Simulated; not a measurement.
# AlN (F-43m): V_Al, q = 0, part 2 of 2

Wanted: the geometry of V_Al at charge 0 in AlN (F-43m), and the states that it brings. We take a cell of 54 host atoms with 1 Al taken out.

Plane-wave PAW DFT, r2SCAN; relaxation and single points of a defect supercell.

So far: Set-up; Relaxation, r2SCAN.

## Step 3: Levels and charges at this geometry

Level of this step: plane-wave PAW DFT, r2SCAN; single point of a neutral defect supercell on the structure relaxed with r2SCAN; PAW set soft_1.

Defect states can disperse in a cell of this size, so the energy is taken again at a 2×2×2 shifted mesh, on the relaxed structure. This run also reports how far each state near the gap is spread, and the spin density at the nuclei.

The sampling is now a 2×2×2 shifted mesh.

Contents of q0_M1.point/input.yaml:

```yaml
crystal:
  checkpoint: "../q0_M1.relax.run"
  host: checkpoint
basis:
  ecutwfc: 500
  xc_grid: 2
hamiltonian:
  xc: r2scan
  pseudopotentials: { kind: paw, paw: { folder: soft_1 } }
kpoints:
  mp_grid: { grid: [2, 2, 2], shift: [0.5, 0.5, 0.5] }
magnetization:
  spin_polarized: true
  initial_magnetization: 1
  spin_locking: { lock_magnetization: hard }
scf:
  occupations: { method: fermi_dirac, width: 0.01 }
  max_iter: 80
output:
  forces: true
  eigenvalues: true
  charged_corrections:
    epsilon: 4.64
    static_epsilon: 8.51
    defect_position: [0.333333, 0.666667, 0.666667]
  eigenstates: { localisation: true }
  populations: true
  efg: {}
checkpoint:
  read: "../q0_M1.relax.run"
  write: "../q0_M1.point.run"
  compress: false
  write_wavefunctions: false
  write_every: 100000
```

The run is started by

```
$ dft run input.yaml --threads 8 --pin off --max-ram 15073MiB --backend cpu --events-out ev --progress --plain --runs-dir out
```

Numbers of over 12 decimals in the logs are rounded to 6 here.

The program printed:

```text
[...]
crystal.checkpoint: the structure is that of <dir>, a `relax` run, at its step 6: its result, under r2scan at a charge of 0 e; 53 atoms read, 0 with a starting moment; crystal.structure_sha256 for this input is
[...]
Crystal: 53 atoms, lattice volume = 588.824 Å³
Basis set: ecut = 500 eV, 15065 PW (Γ), exchange–correlation on 144×144×144 points (8 copies of the dense FFT grid, shifted against one another)
Bands: 160, of which v1, the nominal top of the filled ones, is band 107 counted from 1 (106 counted from 0)
Symmetry: 1 space group operations
[...]
k-points: 4 of 8 (time reversal used)
[...]
Stability of the state it starts from, as read at its close in the collinear treatment: not read, because the mixer in use, unlike msr1, does not test its closes by its own steps (another_mixer); its run was given moments
Starting moments: Σ|m| = 1 μB on 53 of 53 sites; this step starts from the density that it was given
[...]
SCF iter  14: F=-24517.449826 eV  HF=-24517.449826 eV  |F-HF|=8.47e-9  |Δ(HF+E_count)|=   7.62e-9  Δρ=1.40e-6 (↑1.10e-6 ↓1.40e-6)  dr2=3.27e-8  dr2_τ=2.42e-10  dr2_m=9.91e-10  M=1.000 μB ∫|m|=3.109 μB  ethr=4.30e-11  ⟨swp⟩=4.1  Hψ=3352  notcnv=0
SCF 1 converged in 14 iterations: F = -24517.449826 eV  dr2 = 3.27e-8
[...]
this state was not tested for a lower state beside it, because the mixer in use, unlike msr1, does not test its closes by its own steps (another_mixer; see scf.mixing.algorithm and scf.lower_state_search)
SCF converged after 14 iterations
Magnetization: 1.0000 μB (107.0000 up, 106.0000 down)
Absolute magnetization: 3.1149 μB (∫|ρ↑−ρ↓|, with the PAW one-centre terms)
[...]
Per-site moments (μB) at R_I (Å): [(3.174448105256728e-5, 0.792020), (0.000102528, 0.791637), (-2.2933871129657798e-5, 0.791637), [... 50 left out ...]
Free energy (F): -24517.449826 eV
[...]
Internal energy: -24517.449826 eV  (E = F + TS)
E sigma→0 (E₀):  -24517.449826 eV
Fermi energy:    7.061948 (↑ 6.789442, ↓ 7.061948) eV
[...]
--- Forces (eV/Å), atoms counted from 1 ---
  atom   1  Al     0.01598129     0.03765997     0.04180945
  atom   2  N     -0.03138226    -0.02943757    -0.03380557
  [... 2 atoms left out ...]
  atom   5  Al     0.15127814    -0.04490345    -0.02285252
  [... 7 atoms left out ...]
  atom  13  Al     0.07216950     0.06231640     0.02487736
  [... 3 atoms left out ...]
  atom  17  Al    -0.01053749     0.00715806     0.00373379
  atom  18  N     -0.08321938     0.04372757    -0.02062877
  [... 6 atoms left out ...]
  atom  25  Al     0.06128902     0.07345076     0.02448208
  [... 3 atoms left out ...]
  atom  29  Al     0.00716664    -0.00773330     0.00286237
  atom  30  N      0.04437203    -0.08248043    -0.02064074
  [... 3 atoms left out ...]
  atom  34  N      0.00864940     0.00818700    -0.04668642
  atom  35  N     -0.11091790    -0.11028300    -0.13347698
  [... 10 atoms left out ...]
  atom  46  Al    -0.04757687     0.15056691    -0.02258935
  [... 7 atoms left out ...]
  max |Σ_I F_I| component: 2.05e-2 eV/Å
--- PAW observables at the nuclei: V_zz in 10²¹ V/m², potentials from the cell's mean, atoms counted from 1 ---
  [... 8 lines on atoms farther from the defect left out ...]
  atom   5  Al V_zz =    -1.073171   η = 0.4505   by run symmetry: allowed
            electrostatic potential = -1229.800355 V   contact ρ = 10108.137951 e/Å³   contact ρ_s (e/Å³): all electrons -0.128636, valence -0.125715
  [... 14 lines on atoms farther from the defect left out ...]
  atom  13  Al V_zz =    -1.163993   η = 0.4917   by run symmetry: allowed
[...]
atom  17  Al V_zz =    -1.003374   η = 0.4806   by run symmetry: allowed
[...]
atom  18  N  V_zz =    +6.389788   η = 0.0010   by run symmetry: allowed
[...]
atom  25  Al V_zz =    -1.161615   η = 0.4945   by run symmetry: allowed
[...]
atom  29  Al V_zz =    -0.999127   η = 0.4878   by run symmetry: allowed
[...]
atom  30  N  V_zz =    +6.407711   η = 0.0014   by run symmetry: allowed
[...]
atom  34  N  V_zz =    +9.861080   η = 0.0010   by run symmetry: allowed
[...]
atom  35  N  V_zz =    +6.943604   η = 0.0087   by run symmetry: allowed
[...]
atom  46  Al V_zz =    -1.070610   η = 0.4529   by run symmetry: allowed
[...]
--- Band table (eV; the first three rows and the last of 8) ---
[...]
[... further k-points left out ...]
--- Löwdin populations: 53 sites ---
  site symbol       q [e]    m [muB]
     0     Al      1.9007     0.0003
     1      N      6.0289     0.0001
  [... 2 atoms left out ...]
     4     Al      1.8988    -0.0166
  [... 7 atoms left out ...]
    12     Al      1.8977    -0.0190
  [... 3 atoms left out ...]
    16     Al      1.8993    -0.0175
    17      N      5.8447     0.5917
  [... 6 atoms left out ...]
    24     Al      1.8976    -0.0190
  [... 3 atoms left out ...]
    28     Al      1.8993    -0.0175
    29      N      5.8441     0.5932
  [... 3 atoms left out ...]
    33      N      5.7197    -0.8619
    34      N      5.8227     0.6430
  [... 10 atoms left out ...]
    45     Al      1.8987    -0.0166
  [... 7 atoms left out ...]
  spilling = 0.007962 (of n_electrons = 213.000000)
```

Elapsed: 71 s, on 8 threads of AMD EPYC 7R43, shared host; peak memory 4.5 GiB.

The column dr2 measures how far the density is from self-consistency, as an energy; F and HF (Harris–Foulkes) agree once it is small.

Under r2SCAN at a 2×2×2 shifted mesh the largest force component on this structure is 0.15 eV/Å, so it isn't at rest in these settings.

From eigenstates.tsv, first k-point; energies on the run's zero. The participation number counts the atoms that a state is spread over, of 53; bands count from 0.

```
spin  band  energy (eV)  occupation  participation  largest share on  share
down   100        5.545        1.00           24.2               N20   0.09
down   101        5.610        1.00           26.3               N35   0.09
down   102        5.643        1.00           25.2               N41   0.07
down   103        5.772        1.00           31.8               N35   0.05
down   104        5.773        1.00           27.3               N35   0.08
down   105        6.683        1.00            7.1               N18   0.22
down   106        7.623        0.00            3.2               N35   0.54
down   107        7.745        0.00            3.6               N30   0.37
down   108       10.901        0.00           48.9               N10   0.04
down   109       11.071        0.00           47.4               Al7   0.03
down   110       11.109        0.00           46.8               Al9   0.04
  up   101        5.547        1.00           25.3               N49   0.07
  up   102        5.557        1.00           28.3               N41   0.07
  up   103        5.698        1.00           28.5               N37   0.06
  up   104        5.729        1.00           27.8               N35   0.08
  up   105        5.810        1.00            8.0               N35   0.31
  up   106        6.048        1.00            7.2               N18   0.24
  up   107        7.734        0.00            2.2               N34   0.67
  up   108       10.884        0.00           49.1               N10   0.04
  up   109       11.034        0.00           47.3               Al7   0.03
  up   110       11.100        0.00           46.7               Al9   0.04
  up   111       11.110        0.00           46.9              Al11   0.04
```

Under r2SCAN at the first k-point of a 2×2×2 shifted mesh, the highest filled state is spin down, spread over 7 of 53 atoms, and the lowest empty one, 0.94 eV above it, is spin down, spread over 3 of 53 atoms.

Valence electrons by atom (Löwdin), nearest atoms first, with the excess over far atoms of the same element, which can also hold differences between inequivalent host sites (the log counts sites from 0):

```
atom  distance from the centre (Å)  electrons  excess
 N30                          2.16      5.844  -0.181
 N18                          2.17      5.845  -0.180
 N35                          2.20      5.823  -0.202
 N34                          2.23      5.720  -0.305
Al46                          3.14      1.899  -0.003
Al25                          3.14      1.898  -0.004
Al29                          3.14      1.899  -0.002
Al13                          3.14      1.898  -0.004
```

The largest moments in the atoms' spheres: N34 -0.58, N35 0.43, N30 0.40, N18 0.40, N24 0.06, N53 0.06 μB.

From the caveats of place-levels on the r2SCAN run of this state at a 2×2×2 shifted mesh, each cut to its opening words:

- charge 0 (1 μB): flagged: stability check not made

## Step 4: Results

```
charge                                                                 : 0
total moment                                                           : 1.00 μB, locked in the input
energy over the lowest state of this charge, uncorrected               : 0.13 eV
energy gained in the first finished relaxation of this state as set up : 2.53 eV, from the randomly displaced start
largest displacement from the ideal sites                              : 0.31 Å
atoms nearest to the centre                                            : N 2.16, N 2.17, N 2.20, N 2.23, Al 3.14, Al 3.14, Al 3.14, Al 3.14, Al 3.15, Al 3.15, Al 3.15, Al 3.15, Al 3.16, Al 3.17 Å
highest filled state at the first k-point                              : spin down, spread over 7 of 53 atoms
lowest empty state at the first k-point                                : 0.94 eV above it, spin down, spread over 3 of 53 atoms
largest moment in an atom's sphere                                     : -0.58 μB on N34
```

What this shows: With three holes on this vacancy, spin 3/2 (3 μB) is the likely ground state, so this state at a lower moment may be an excited one. place-levels (r2SCAN) holds charge 0 at 3 μB (lowest) and 1 μB (0.13 eV over the lowest), and puts (+1/0) at 0.59 eV and (0/−1) at 1.69 eV above the valence top, with a gap of 3.88 eV. At charge 0 the cell relaxes by 2.53 eV from its start (a figure that depends in part on that start) in its first finished relaxation; after the last one (r2SCAN) atoms stand up to 0.31 Å from the ideal sites; at the first k-point the highest filled state is spread over 7 of 53 atoms and the lowest empty one lies 0.94 eV above it. Another run of this charge, with another spin or start, lies 0.13 eV lower under r2SCAN at a 2×2×2 shifted mesh, a margin that sampling or further relaxation can turn. The energy fell by 2.526 eV from the randomly displaced start; against the sites as typed, N34 ends farthest off, by 0.31 Å, once the mean shift is taken out. Limits: r2SCAN makes the gap too small and tends to spread out bound carriers; force components of up to 0.15 eV/Å remain in a run at the final settings.

[Logs are printed without paths, hosts, clocks, repeated set-up lines and the standing remarks that a program may print on its own settings, such as how far it seeks lower states.]

[Hosts, paths, dates, database ids (printed as entryN), source tags and the programs' standing remarks are cut or masked in the printed files.]

[A defect's name tells the site on which it was built; relaxed atoms can leave that site.]

[For some hosts the program warned that the k-mesh of the response run may be too coarse for force constants and the static dielectric constant; such warnings are not shown here.]
